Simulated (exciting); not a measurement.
The Cu L₃ edge of atom 1 in Cu2O (Cuprite), space group Pn-3m, with 2 O at 1.84 Å (linear, site symmetry -3m), was computed at 2 levels: exchange and screened direct term (singlet BSE) and independent particles. Common settings: exciting, all-electron LAPW+lo, LDA, 4×4×4 shifted k points, 28 conduction bands, |G+q| up to 3 bohr⁻¹ (2 in the exchange term), full RPA screening with nempty = 54, Lorentzian half width 0.45 eV.

Energy from the Kohn–Sham onset, core level to the lowest empty state found on the meshes used; all runs on one relative scale:

```tsv
E (eV)	run 1	run 2
-4.5	0.03	0.05
-4.0	0.03	0.06
-3.5	0.04	0.08
-3.0	0.05	0.10
-2.5	0.06	0.14
-2.0	0.07	0.21
-1.5	0.10	0.36
-1.0	0.14	0.78
-0.5	0.23	2.03
0.0	0.44	2.15
0.5	0.82	1.70
1.0	1.35	1.45
1.5	1.84	1.24
2.0	1.87	1.01
2.5	1.57	0.85
3.0	1.30	0.83
3.5	1.09	0.81
4.0	0.97	0.79
4.5	0.93	0.71
5.0	0.81	0.68
5.5	0.75	0.62
6.0	0.67	0.55
6.5	0.59	0.53
7.0	0.60	0.53
7.5	0.59	0.54
8.0	0.59	0.49
8.5	0.51	0.43
9.0	0.43	0.39
9.5	0.39	0.41
10.0	0.41	0.44
10.5	0.42	0.46
11.0	0.42	0.53
11.5	0.50	0.72
12.0	0.67	0.83
12.5	0.74	0.74
13.0	0.69	0.66
13.5	0.64	0.60
14.0	0.59	0.57
14.5	0.58	0.56
15.0	0.59	0.53
15.5	0.54	0.48
16.0	0.50	0.47
16.5	0.46	0.46
17.0	0.48	0.51
17.5	0.52	0.54
18.0	0.54	0.58
18.5	0.58	0.59
19.0	0.58	0.65
19.5	0.65	0.76
```

The database entry behind the starting cell differs from later determinations by our own check (0.1 to 0.3 % short, probably kX units), so it need not match the best structure at ambient conditions.

**Question.** Which run is which, and why?

Run 1: independent particles; highest local maximum in the window at 2.0 eV. Run 2: exchange and screened direct term (singlet BSE); highest local maximum in the window at -0.3 eV. The attractive direct term pulls weight down: the curves pass 0.36 at -0.1 and -1.5 eV in the order of the runs. Fine structure above the first lines is partly noise of the 64-point mesh.

Wall times in the study that this comes from, which may hold more runs than are used here (exciting, LDA, LAPW, Cu2O, 6 atoms, k-mesh 4×4×4), on shared hosts:

| run | empty bands | hardware | runs | wall time |
| --- | --- | --- | --- | --- |
| SCF | – | 4 MPI ranks of Arm Neoverse V2 | 2 | 1.8 to 1.9 min each |
| core-level BSE | 28 | 4 MPI ranks of Arm Neoverse V2 | 1 | 25 min |
| independent-particle core spectrum, from stored matrix elements | 28 | 4 threads of Arm Neoverse V2 | 1 | 1.5 s |

Each time is that of one step. Some steps read the files of earlier runs, which need not all be listed here.

[Banner, clock and machine lines of the logs are left out without a mark of their own.]

[Logs are printed without paths, hosts, clocks, repeated set-up lines and the standing remarks that a program may print on its own settings, such as how far it seeks lower states.]

[Hosts, paths, dates, database ids (printed as entryN), source tags and the programs' standing remarks are cut or masked in the printed files.]
